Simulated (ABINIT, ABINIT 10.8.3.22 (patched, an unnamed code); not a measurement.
# A GW run on BaTe (Fm-3m) in ABINIT, with inputs changed

Aim: change inputs of a GW run on BaTe (Fm-3m) and see what moves.

Calculated with ABINIT 10.8.3.22 (patched build); PBE and many-body steps on it, plane waves.

The database entry behind the starting cell differs from later determinations by our own check (about 0.2 % short), so it need not match the best structure at ambient conditions.

**1. Set-up**

It takes space group Fm-3m (No. 225, cubic). Conventional cell: a = 6.986 Å, b = 6.986 Å, c = 6.986 Å, α = 90.00°, β = 90.00°, γ = 90.00°. Nearest to Ba lie 6 Te at 3.49 Å. Nearest to Te lie 6 Ba at 3.49 Å. Farther neighbours and most contacts between anions are not listed.

Structure file:

```cif
data_structure
_symmetry_space_group_name_H-M 'P 1'
_symmetry_Int_Tables_number 1
_cell_length_a 4.9398
_cell_length_b 4.9398
_cell_length_c 4.9398
_cell_angle_alpha 60.000
_cell_angle_beta 60.000
_cell_angle_gamma 60.000
_cell_volume 85.24
loop_
_atom_site_label
_atom_site_type_symbol
_atom_site_fract_x
_atom_site_fract_y
_atom_site_fract_z
_atom_site_occupancy
Ba1 Ba 0.00000 0.00000 0.00000 1
Te2 Te 0.50000 0.50000 0.50000 1
```

The cell and positions come from the Crystallography Open Database and are kept as given unless a step says otherwise. Spin-orbit coupling is left out unless a step names it.

**2. Screening, 2×2×2 mesh, 69 bands, screening to 114.3 eV**

This step: ABINIT 10.8.3.22 (patched build); RPA screening on PBE, plane waves, norm-conserving pseudopotentials.

The RPA dielectric matrix is built and inverted for each q.

Contents of run.abi:

```
acell 3*1.0 Angstrom
rprim 
  -0.000000000000 3.493000000000 3.493000000000
  3.493000000000 -0.000000000000 3.493000000000
  3.493000000000 3.493000000000 -0.000000000000
ntypat 2
znucl 56 52
natom 2
typat 1 2
xred 
  0.000000000000 0.000000000000 0.000000000000
  0.500000000000 0.500000000000 0.500000000000
pp_dirpath "pseudos"
pseudos "Ba.upf, Te.upf"
ecut 34
ngkpt 2 2 2
nshiftk 1
shiftk 0 0 0
kptopt 1
chksymbreak 0
istwfk *1
occopt 1
irdwfk 1
optdriver 3
nband 69
ecuteps 4.2
inclvkb 2
awtr 1
symchi 1
indata_prefix "in"
outdata_prefix "out"
tmpdata_prefix "tmp"
```

Run with:

```
$ abinit run.abi > log
```

The log of the run:

```text
.Version 10.8.3.22 of ABINIT. v10.8.2 released Aug 2026.

 Symmetries : space group Fm -3 m (#225); Bravais cF (face-center cubic)
[... echo of the input left out ...]
== DATASET  1 ==================================================================
-   mpi_nproc: 1, omp_nthreads: -1 (-1 if OMP is not activated)

--- !DatasetInfo
iteration_state: {dtset: 1, }
dimensions: {natom: 2, nkpt: 3, mband: 69, nsppol: 1, nspinor: 1, nspden: 1, mpw: 5577, }
cutoff_energies: {ecut:  34.0, pawecutdg:  -1.0, }
electrons: {nelect:   2.60000000E+01, charge:   0.00000000E+00, occopt:   1.00000000E+00, tsmear:   1.00000000E-02, }

 SCREENING: Calculation of the susceptibility and dielectric matrices

 Based on a program developped by R.W. Godby, V. Olevano, G. Onida, and L. Reining.
 Incorporated in ABINIT by V. Olevano, G.-M. Rignanese, and M. Torrent.
.Using double precision arithmetic ; gwpc =  8

[... cell and pseudopotentials left out ...]
--------------------------------------------------------------------------------

 ==== K-mesh for the wavefunctions ====
 Number of points in the irreducible wedge :     3
[... list of points left out ...]
 Together with 48 symmetry operations and time-reversal symmetry
 yields     8 points in the full Brillouin Zone.

 ==== Q-mesh for the screening function ====
 Number of points in the irreducible wedge :     3
[... list of points left out ...]
 Together with 48 symmetry operations and time-reversal symmetry
 yields     8 points in the full Brillouin Zone.

 setmesh: FFT mesh size selected  =    36x   36x   36
          total number of points  =        46656

 vcoul_init : cutoff-mode = AUXILIARY_FUNCTION
 q-points for optical limit:   1
     1)      0.000010    0.000020    0.000030

- screening: taking advantage of time-reversal symmetry
- Maximum band index for partially occupied states nbvw = 13
- Remaining bands to be divided among processors   nbcw = 56
- Number of bands treated by each node ~56

 Number of electrons calculated from density =   26.0000; Expected =   26.0000
 average of density, n =  0.045201
 r_s =    1.7415
 omega_plasma =   20.5084 [eV]

 calculating chi0 at frequencies [eV] :
  1    0.000000E+00    0.000000E+00
  2    0.000000E+00    2.050837E+01

--------------------------------------------------------------------------------
  q-point number  1        q = ( 0.000000, 0.000000, 0.000000) [r.l.u.]
--------------------------------------------------------------------------------
[... chi0 elements left out ...]
 For q-point:  0.000010 0.000020 0.000030
  dielectric constant =  11.4463
  dielectric constant without local fields =  13.8443

  Average fulfillment of the sum rule on Im[epsilon] for q-point    1 :     58.53  [%]
[... wings left out ...]
  q-point number  2        q = ( 0.500000, 0.000000, 0.000000) [r.l.u.]
--------------------------------------------------------------------------------
[... chi0 elements left out ...]
  Average fulfillment of the sum rule on Im[epsilon] for q-point    2 :     67.51  [%]

 [... 1 further q-points ...]
```

It took 12 s on 1 MPI rank of Arm Neoverse V1, shared host; peak memory 0.25 GiB.

Numbers from this step:

| Quantity | Value |
| --- | --- |
| ε∞ with local fields, on this mesh, along the program's q direction | 11.45 |
| the same without local fields | 13.84 |
| plasma frequency | 20.51 eV |
| plane waves in the screening matrix | 259 |

Local fields lower ε∞ by 17 %. On a Γ-centred mesh this coarse the value itself is usually too large, while a short band sum pulls it down.

**3. Base**

The self-energy is evaluated for the states that the input lists, and the levels follow from it, in one-shot runs by the linearised quasiparticle equation.

This step: G0W0 on PBE, plane waves, norm-conserving pseudopotentials.

run.abi, as its differences from that of step 2:

```diff
@@ -23,8 +23,17 @@
 irdwfk 1
-optdriver 3
+optdriver 4
 nband 69
+gwcalctyp 0
+ecutsigx 34
+symsigma 1
+nkptgw 2
+kptgw 
+  0.0000000000 0.0000000000 0.0000000000
+  0.5000000000 0.5000000000 0.0000000000
+bdgw 
+  11 17
+  12 15
 ecuteps 4.2
-inclvkb 2
-awtr 1
-symchi 1
+irdscr 1
+ppmodel 1
 indata_prefix "in"
```

Run with:

```
$ abinit run.abi > log
```

The log of the run:

```text
.Version 10.8.3.22 of ABINIT. v10.8.2 released Aug 2026.

 Symmetries : space group Fm -3 m (#225); Bravais cF (face-center cubic)
[... echo of the input left out ...]
== DATASET  1 ==================================================================
-   mpi_nproc: 1, omp_nthreads: -1 (-1 if OMP is not activated)

--- !DatasetInfo
iteration_state: {dtset: 1, }
dimensions: {natom: 2, nkpt: 3, mband: 69, nsppol: 1, nspinor: 1, nspden: 1, mpw: 5577, }
cutoff_energies: {ecut:  34.0, pawecutdg:  -1.0, }
electrons: {nelect:   2.60000000E+01, charge:   0.00000000E+00, occopt:   1.00000000E+00, tsmear:   1.00000000E-02, }

 SIGMA: Calculation of the GW corrections

 Based on a program developped by R.W. Godby, V. Olevano, G. Onida, and L. Reining.
 Incorporated in ABINIT by V. Olevano, G.-M. Rignanese, and M. Torrent.
.Using double precision arithmetic ; gwpc =  8

[... cell and pseudopotentials left out ...]
--------------------------------------------------------------------------------

 ==== K-mesh for the wavefunctions ====
 Number of points in the irreducible wedge :     3
[... list of points left out ...]
 Together with 48 symmetry operations and time-reversal symmetry
 yields     8 points in the full Brillouin Zone.

 ==== Q-mesh for screening function ====
 Number of points in the irreducible wedge :     3
[... list of points left out ...]
 Together with 48 symmetry operations and time-reversal symmetry
 yields     8 points in the full Brillouin Zone.

 vcoul_init : cutoff-mode = AUXILIARY_FUNCTION
 q-points for optical limit:   1
     1)      0.000010    0.000020    0.000030
 setmesh: FFT mesh size selected  =    50x   50x   50
          total number of points  =       125000

 Number of electrons calculated from density =   26.0000; Expected =   26.0000
 average of density, n =  0.045201
 r_s =    1.7415
 omega_plasma =   20.5084 [eV]

 === KS Band Gaps ===
  >>>> For spin  1
   Minimum direct gap =   1.9141 [eV], located at k-point      :   0.5000  0.5000  0.0000
   Fundamental gap    =   1.5408 [eV], Top of valence bands at :   0.0000  0.0000  0.0000
                                       Bottom of conduction at :   0.5000  0.5000  0.0000
 SIGMA fundamental parameters:
 PLASMON POLE MODEL  1
 number of plane-waves for SigmaX                 5577
 number of plane-waves for SigmaC and W            259
 number of plane-waves for wavefunctions          5577
 number of bands                                    69
 number of independent spin polarizations            1
 number of spinorial components                      1
 number of k-points in IBZ                           3
 number of q-points in IBZ                           3
 number of symmetry operations                      48
 number of k-points in BZ                            8
 number of q-points in BZ                            8
 number of frequencies for dSigma/dE                 9
 frequency step for dSigma/dE [eV]                0.25
 number of omega for Sigma on real axis              0
 max omega for Sigma on real axis  [eV]           0.00
 zcut for avoiding poles [eV]                     0.10

 EPSILON^-1 parameters (SCR file):
 dimension of the eps^-1 matrix on file            259
 dimension of the eps^-1 matrix used               259
 number of plane-waves for wavefunctions          5577
 number of bands                                    69
 number of q-points in IBZ                           3
 number of frequencies                               2
 number of real frequencies                          1
 number of imag frequencies                          1

 matrix elements of self-energy operator (all in [eV])

 Perturbative Calculation

--- !SelfEnergy_ee
iteration_state: {dtset: 1, }
kpoint     : [   0.000,    0.000,    0.000, ]
spin       : 1
KS_gap     :    2.952
QP_gap     :    4.024
Delta_QP_KS:    1.073
data: !SigmaeeData |
     Band     E0 <VxcDFT>   SigX SigC(E0)      Z dSigC/dE  Sig(E)    E-E0       E
       11   3.636 -11.650 -14.560   2.083   0.798  -0.253 -12.310  -0.660   2.975
       12   3.636 -11.650 -14.560   2.083   0.798  -0.253 -12.310  -0.660   2.975
       13   3.636 -11.650 -14.560   2.083   0.798  -0.253 -12.310  -0.660   2.975
       14   6.588  -8.112  -4.136  -3.474   0.821  -0.218  -7.700   0.412   7.000
       15   6.594  -8.447  -4.047  -3.553   0.813  -0.230  -7.759   0.688   7.282
       16   6.594  -8.447  -4.047  -3.553   0.813  -0.230  -7.759   0.688   7.282
       17   6.594  -8.447  -4.047  -3.553   0.813  -0.230  -7.759   0.688   7.282

--- !SelfEnergy_ee
iteration_state: {dtset: 1, }
kpoint     : [   0.500,    0.500,    0.000, ]
spin       : 1
KS_gap     :    1.914
QP_gap     :    3.040
Delta_QP_KS:    1.126
data: !SigmaeeData |
     Band     E0 <VxcDFT>   SigX SigC(E0)      Z dSigC/dE  Sig(E)    E-E0       E
       12   3.263 -11.355 -14.238   2.054   0.797  -0.255 -12.016  -0.661   2.602
       13   3.263 -11.355 -14.238   2.054   0.797  -0.255 -12.016  -0.661   2.602
       14   5.177  -7.544  -3.643  -3.331   0.817  -0.224  -7.079   0.465   5.641
       15   8.114 -10.441  -5.557  -3.566   0.812  -0.232  -9.371   1.070   9.184

== END DATASET(S) ==============================================================
================================================================================

 -outvars: echo values of variables after computation  --------
           etotal      0.0000000000E+00
            nband          69
             nkpt           3
          spgroup         225
 [... the other variables as echoed above ...]

 Calculation completed.
```

Run time: 13 s. Hardware: 1 MPI rank; peak memory 0.28 GiB.

This step gave:

* G0W0 gap on the points computed: 2.666 eV
* starting gap on the mesh: 1.541 eV
* k of the valence top: 0, 0, 0
* k of the conduction bottom: 0.5, 0.5, 0
* Z at the valence top: 0.798
* Z at the conduction bottom: 0.817
* least direct G0W0 gap on the computed points: 3.039 eV

The gap on the mesh goes from 1.54 eV to 2.67 eV, a correction of +1.13 eV.

[end of part 1 of 2]

[Paths, hosts, dates, memory and timing lines, banners, echoed tables and standing remarks are left out of the program output.]

[Logs are printed without paths, hosts, clocks, repeated set-up lines and the standing remarks that a program may print on its own settings, such as how far it seeks lower states.]

[Runs of the session that timed out or met a known fault of the program may be left out.]

[Hosts, paths, dates, database ids (printed as entryN), source tags and the programs' standing remarks are cut or masked in the printed files.]

[G0W0 gaps are taken among the corrected bands and points alone; a level outside them can change the order at an edge.]

[Where the unnamed code stands beside ABINIT at settings called matched, ABINIT's density can come from a denser mesh and the files from another edition; pairs whose starting gaps differed by over 0.03 eV were left out, so agreement reads better than it is.]
